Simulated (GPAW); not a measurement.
**Magnetic state of KCeS2 from several starts**

Does KCeS2 prefer parallel or opposed moments, or none?

Main program and level: GPAW 26.7.0; PBE with U = 6 eV on Ce f; plane waves with GPAW's PAW setups, scalar-relativistic.

## (1) The structure

Symmetry: R-3m, No. 166, trigonal system. The conventional cell has a = 4.236 Å, b = 4.236 Å, c = 21.975 Å, α = 90.00°, β = 90.00°, γ = 120.00°. K has 6 S at 3.25 Å nearest. Nearest to Ce lie 6 S at 2.88 Å. Nearest to S lie 3 Ce at 2.88 Å and 3 K at 3.25 Å. Farther neighbours and most contacts between anions are not listed.

The cell comes from a database of computed structures and need not be the stable phase.

## (2) Run 1 (ferro +)

Parallel moments need no larger cell; this start tests for a ferromagnetic state only. A Hubbard U of customary size acts on the open shell; it was not fitted to this crystal.

File order1.py:

```python
import json
import numpy as np
from ase import Atoms
from ase.parallel import paropen, parprint
from gpaw import GPAW

atoms = Atoms(['K', 'Ce', 'S', 'S'],
    cell=[[2.11791868, 1.22278092, 7.32507657],
         [-2.11791868, 1.22278092, 7.32507657],
         [0.0, -2.44556184, 7.32507657]],
    scaled_positions=[[0.5, 0.5, 0.5],
         [0.0, 0.0, 0.0],
         [0.26388192, 0.26388192, 0.26388192],
         [0.73611808, 0.73611808, 0.73611808]],
    pbc=True,
    magmoms=[0.0, 1.0, 0.0, 0.0])
atoms.calc = GPAW(mode={'name': 'pw', 'ecut': 700},
    xc='PBE',
    kpts={'size': (6, 6, 6), 'gamma': True},
    occupations={'name': 'fermi-dirac', 'width': 0.02},
    convergence={'density': 1e-05, 'energy': 1e-05},
    maxiter=200,
    setups={'Ce': ':f,6.0'},
    symmetry={'tolerance': 1e-4},
    txt='order1.txt')
e = atoms.get_potential_energy(force_consistent=True)
res = {'free_energy': e, 'energy_sigma0': atoms.get_potential_energy(), 'fermi_energy': atoms.calc.get_fermi_level()}
res['moments'] = atoms.get_magnetic_moments().tolist()
res['total'] = atoms.get_magnetic_moment()
parprint('site moments (muB):', np.round(res['moments'], 3))
parprint(f"total moment: {res['total']:.3f} muB")
parprint(f'free energy: {e:.6f} eV')
atoms.calc.write('order1.gpw')
with paropen('results.json', 'w') as f:
    json.dump(res, f)
```

The run is started by

```
OMP_NUM_THREADS=1 mpirun -n 4 gpaw python order1.py > order1.log
```

Numbers of over 12 decimals in the logs are rounded to 6 here.

The program printed:

```text
UserWarning: The angles between your unit-cell vectors are 31.8, 31.8 and 31.8 degrees.  Results may be wrong!  Please Niggli-reduce your unit-cell so that the angles are closer to 90 degrees:

  from ase.build import niggli_reduce
  niggli_reduce(atoms)

UserWarning: The angles between your unit-cell vectors are 31.8, 31.8 and 31.8 degrees.  Results may be wrong!  Please Niggli-reduce your unit-cell so that the angles are closer to 90 degrees:

  from ase.build import niggli_reduce
  niggli_reduce(atoms)

UserWarning: The angles between your unit-cell vectors are 31.8, 31.8 and 31.8 degrees.  Results may be wrong!  Please Niggli-reduce your unit-cell so that the angles are closer to 90 degrees:

  from ase.build import niggli_reduce
  niggli_reduce(atoms)

UserWarning: The angles between your unit-cell vectors are 31.8, 31.8 and 31.8 degrees.  Results may be wrong!  Please Niggli-reduce your unit-cell so that the angles are closer to 90 degrees:

  from ase.build import niggli_reduce
  niggli_reduce(atoms)

site moments (muB): [-0.     0.95  -0.022 -0.022]
total moment: 1.000 muB
free energy: -20.446928 eV

--- order1.txt ---
Input parameters:
  mode=PW(ecut=700),
  convergence={'density': 1e-05, 'energy': 1e-05},
  kpts=MonkhorstPack(size=(6, 6, 6), gamma=True),
  maxiter=200,
  occupations=Occupations(name='fermi-dirac', width=0.02),
  setups={'Ce': ':f,6.0'},
  symmetry=Symmetry(tolerance=0.0001),
  xc=XC(name='PBE')

Diagonalizing LCAO Hamiltonian
Converting LCAO to pw mode

       S

       K

       S

       Ce

Atoms  # Å, Bohr magnetons
|   | symbol |         x |         y |         z |    initial magnetic moments |
|---|--------|-----------|-----------|-----------|-----------------------------|
| 0 |      K |  0.000000 |  0.000000 | 10.987615 | ( 0.0000,  0.0000,  0.0000) |
| 1 |     Ce |  0.000000 |  0.000000 |  0.000000 | ( 0.0000,  0.0000,  1.0000) |
| 2 |      S | -0.000000 | -0.000000 |  5.798866 | ( 0.0000,  0.0000,  0.0000) |
| 3 |      S |  0.000000 |  0.000000 | 16.176364 | ( 0.0000,  0.0000,  0.0000) |

Unit cell  # Å
| periodic |         x |         y |        z |  lengths |    angles |
|----------|-----------|-----------|----------|----------|-----------|
|      yes |  2.117919 |  1.222781 | 7.325077 | 7.722533 | 31.834863 |
|      yes | -2.117919 |  1.222781 | 7.325077 | 7.722533 | 31.834863 |
|      yes |  0.000000 | -2.445562 | 7.325077 | 7.722533 | 31.834863 |

Number of symmetries: 12

BZ-sampling:
  Number of BZ points: 216
  Number of IBZ points: 32

  Monkhorst-Pack size: [6, 6, 6]
  Monkhorst-Pack shift: [0.083333, 0.083333, 0.083333]

K-points  # in reciprocal-cell coordinates
|     |                                coordinates |     weight |
|-----|--------------------------------------------|------------|
|   0 | (  0.00000000,   0.00000000,   0.00000000) | 0.00462963 |
|   1 | (  0.16666667,   0.00000000,  -0.16666667) | 0.02777778 |
|   2 | (  0.16666667,   0.00000000,   0.00000000) | 0.02777778 |
|   3 | (  0.16666667,   0.16666667,  -0.16666667) | 0.02777778 |
|   4 | (  0.16666667,   0.16666667,   0.00000000) | 0.02777778 |
|   5 | (  0.16666667,   0.16666667,   0.16666667) | 0.00925926 |
|   6 | (  0.33333333,  -0.16666667,  -0.16666667) | 0.02777778 |
|   7 | (  0.33333333,   0.00000000,  -0.33333333) | 0.02777778 |
|   8 | (  0.33333333,   0.00000000,  -0.16666667) | 0.05555556 |
|   9 | (  0.33333333,   0.00000000,   0.00000000) | 0.02777778 |
| ... |                                            |            |
|  31 | (  0.50000000,   0.50000000,   0.50000000) | 0.00462963 |

Plane wave coefficients: 4818
Cutoff: 700.0 eV

Spin-components: 2 (collinear spins)
Bands:           25
Projectors:      23
Spin-degeneracy: 1
Datatype:        complex128

Parallelization:
  kpt:    4
  domain: 1
  band:   1

Density:
  Valence electrons: 33.0
  Components: 2
  Grid points: [48 48 48]
  Charge: 0.0  # |e|

Potential:
  Grid points: [48 48 48]

species:
  K:
    name:    Potassium
    Z:       19.0
    valence: 9
    core:    10
    charge:  0.0  # [|e|]
    compensation charges:
      type: gauss
      rc: 0.35  # [Å]
      lmax: 2
    cutoffs:
      filter: 1.91  # [Å]
      core: 1.27  # [Å]
    projectors
    | kind |    occ | energy [eV] | rcut [Å] |
    |------|--------|-------------|----------|
    |   3s |  2.000 |     -35.338 |    1.122 |
    |   4s |  1.000 |      -2.319 |    1.122 |
    |   3p |  6.000 |     -18.813 |    1.106 |
    |    p |        |       8.398 |    1.106 |
    |    d |        |       0.000 |    0.937 |

    Using partial waves for K as LCAO basis

  Ce:
    name:    Cerium
    Z:       58.0
    valence: 12
    core:    46
    charge:  0.0  # [|e|]
    Hubbard: {U: 6.0,  # eV
              l: 3,
              scale: True}
    compensation charges:
      type: gauss
      rc: 0.35  # [Å]
      lmax: 2
    cutoffs:
      filter: 1.17  # [Å]
      core: 2.14  # [Å]
    projectors
    | kind |    occ | energy [eV] | rcut [Å] |
    |------|--------|-------------|----------|
    |   5s |  2.000 |     -40.589 |    1.164 |
    |   6s |  2.000 |      -3.745 |    1.164 |
    |   5p |  6.000 |     -23.225 |    1.164 |
    |   6p |  0.000 |      -1.348 |    1.164 |
    |   5d |  1.000 |      -3.058 |    1.164 |
    |   4f |  1.000 |      -5.376 |    1.164 |
    |    d |        |      24.153 |    1.164 |
    |    f |        |      21.835 |    1.164 |

    Using partial waves for Ce as LCAO basis

  S:
    name:    Sulfur
    Z:       16.0
    valence: 6
    core:    10
    charge:  0.0  # [|e|]
    compensation charges:
      type: gauss
      rc: 0.24  # [Å]
      lmax: 2
    cutoffs:
      filter: 1.77  # [Å]
      core: 1.66  # [Å]
    projectors
    | kind |    occ | energy [eV] | rcut [Å] |
    |------|--------|-------------|----------|
    |   3s |  2.000 |     -17.254 |    0.974 |
    |   3p |  4.000 |      -7.008 |    0.979 |
    |    s |        |       9.957 |    0.974 |
    |    p |        |      20.203 |    0.979 |
    |    d |        |       0.000 |    0.900 |

    Using partial waves for S as LCAO basis

Reference energy: -279201.815678  # eV

eigensolver:
  PPCG
  Converge bands: occupied
  niter=2

density mixing:
  MSR1-Mixer
  Pratt-step length: 0.05
  Maximum mixing coefficient: 0.75
  Old densities: 10
  SVD Regularization: 0.005
  Good broyden scale: 1.0
  Trust region scale: 1.0
  Backstep threshold: 4.0
  History deletion threshold: 6.0
  Fourier metric: weight=20.0, sigma=0.015

occupation numbers:
  Fermi-Dirac:
    width: 0.0200  # eV

poisson solver:
  ecut: 5600.0  # eV

xc functional:
  name: PBE with 2 nearest neighbor stencil

convergence criteria:
- Maximum integral of absolute [dens]ity change: 1e-05 electrons / valence electron
- Maximum [total energy] change in last 3 cyles: 1e-05 eV / valence electron
- Maximum integral of absolute [eigenst]ate change: 4e-08 eV^2 / valence electron
maximum number of iterations: 200

SCF iterations
|iter     |      energy | eigst |  dens |  magmom |
|---------|-------------|-------|-------|---------|
|iter:   1|       0s |  -21.123199 | -0.32 |       |  +0.9970|
|iter:   2|       8s |  -20.655355 | -1.93 | -0.92 |  +0.9972|
|iter:   3|      16s |  -20.007637 | -1.43 | -0.97 |  +0.9982|
|iter:   4|      25s |  -20.283587 | -1.83 | -1.22 |  +0.9992|
|iter:   5|      33s |  -20.363482 | -2.15 | -1.53 |  +0.9998|
|iter:   6|      42s |  -20.382353 | -2.76 | -2.06 |  +1.0000|
|iter:   7|      50s |  -20.391520 | -3.27 | -2.53 |  +1.0000|
|iter:   8|      58s |  -20.396654 | -3.66 | -2.79 |  +1.0000|
|iter:   9|      67s |  -20.402593 | -3.43 | -2.96 |  +1.0000|
|iter:  10|      75s |  -20.411325 | -3.30 | -2.92 |  +1.0000|
|iter:  11|      83s |  -20.419811 | -3.29 | -2.94 |  +1.0000|
|iter:  12|      91s |  -20.428774 | -3.10 | -3.04 |  +1.0000|
|iter:  13|     100s |  -20.433701 | -3.45 | -3.06 |  +1.0000|
|iter:  14|     108s |  -20.434647 | -4.35 | -3.16 |  +1.0000|
|iter:  15|     116s |  -20.437696 | -3.22 | -3.23 |  +1.0000|
|iter:  16|     125s |  -20.438310 | -4.42 | -3.15 |  +1.0000|
|iter:  17|     133s |  -20.440555 | -3.34 | -3.52 |  +1.0000|
|iter:  18|     141s |  -20.441735 | -3.86 | -3.23 |  +1.0000|
|iter:  19|     149s |  -20.442167 | -3.52 | -4.02 |  +1.0000|
|iter:  20|     158s |  -20.442207 | -4.52 | -3.82 |  +1.0000|
|iter:  21|     166s |  -20.442209c| -5.69 | -4.00 |  +1.0000|
|iter:  22|     174s |  -20.442193c| -4.98 | -4.32 |  +1.0000|
|iter:  23|     183s |  -20.442207c| -5.48 | -4.21 |  +1.0000|
|iter:  24|     191s |  -20.442191c| -5.68 | -4.86 |  +1.0000|
|iter:  25|     199s |  -20.442200c| -6.23 | -4.80 |  +1.0000|
|iter:  26|     206s |  -20.442203c| -6.83 | -5.29c|  +1.0000|
|iter:  27|     212s |  -20.442204c| -7.37 | -5.65c|  +1.0000|
|iter:  28|     216s |  -20.442204c| -7.89c| -6.21c|  +1.0000|

Converged in 28 steps
Energy contributions relative to reference atoms: (reference = -279201.815678)

Energy contributions:
  Kinetic:          18.952802
  Coulomb:         -18.539607
  Zero:             -0.731489
  External:          0.000000
  Xc:              -20.119187
  Entropy:          -0.009449
  Spinorbit:         0.000000
  ----------------------------
  Free energy:     -20.446928
  Extrapolated:    -20.442204

dipole moment: (0.000000, 0.000000, -139.790664)  # |e|*Ang

Total magnetic moment: (0.000000, 0.000000, 1.000000)

Local magnetic moments
|        x |        y |         z |
|----------|----------|-----------|
| 0.000000 | 0.000000 | -0.000188 |  # K    0
| 0.000000 | 0.000000 |  0.949930 |  # Ce   1
| 0.000000 | 0.000000 | -0.022103 |  # S    2
| 0.000000 | 0.000000 | -0.022103 |  # S    3

Fermi level: 6.126
Eigenvalues  # (at kpt = [0.000, 0.000, 0.000])
| band index |      eig [eV] | occ [0-1] |      eig [eV] | occ [0-1] |
|------------|---------------|-----------|---------------|-----------|
|          0 |       -29.139 |     1.000 |       -28.658 |     1.000 |
|        ... |               |           |               |           |
|          8 |        -6.646 |     1.000 |        -6.663 |     1.000 |
|          9 |        -5.698 |     1.000 |        -5.703 |     1.000 |
|         10 |         1.761 |     1.000 |         1.772 |     1.000 |
|         11 |         2.605 |     1.000 |         2.633 |     1.000 |
|         12 |         2.605 |     1.000 |         2.633 |     1.000 |
|         13 |         3.904 |     1.000 |         3.899 |     1.000 |
|         14 |         3.908 |     1.000 |         4.110 |     1.000 |
|         15 |         3.908 |     1.000 |         4.110 |     1.000 |
|         16 |         6.571 |     0.000 |         7.832 |     0.000 |
|         17 |         6.571 |     0.000 |         7.832 |     0.000 |
|         18 |         7.637 |     0.000 |         8.158 |     0.000 |
|         19 |         7.637 |     0.000 |         8.220 |     0.000 |
|         20 |         8.119 |     0.000 |         9.062 |     0.000 |
|         21 |         8.190 |     0.000 |         9.550 |     0.000 |
|         22 |         8.754 |     0.000 |         9.550 |     0.000 |
|         23 |         9.004 |     0.000 |         9.734 |     0.000 |
|         24 |         9.005 |     0.000 |         9.769 |     0.000 |

No gap
No difference between direct/indirect transitions
```

Elapsed: 3.9 min, on 4 MPI ranks of Arm Neoverse V2, shared host; peak memory 1.9 GiB; 15 min of CPU time.

The program warns that the cell vectors are strongly skewed. A reduced cell would be the safer input.

Spin moment in the augmentation sphere by atom:

```tsv
atom	spin moment in the augmentation sphere (μB)
K1	0.000
Ce2	0.950
S3	-0.022
S4	-0.022
```

Numbers from this step:

* magnetization: 1 μB
* final state: ferromagnetic

After 28 cycles the largest moment stands at 0.950 μB.

[end of part 1 of 2]

[Logs and program files are shortened in this print: banners, set-up blocks, solver, clock and traceback lines can be left out without a mark of their own.]

[Logs are printed without paths, hosts, clocks, repeated set-up lines and the standing remarks that a program may print on its own settings, such as how far it seeks lower states.]

[Hosts, paths, dates, database ids (printed as entryN), source tags and the programs' standing remarks are cut or masked in the printed files.]

[Where a cell is said to come from a database of computed structures, the database is the Materials Project.]
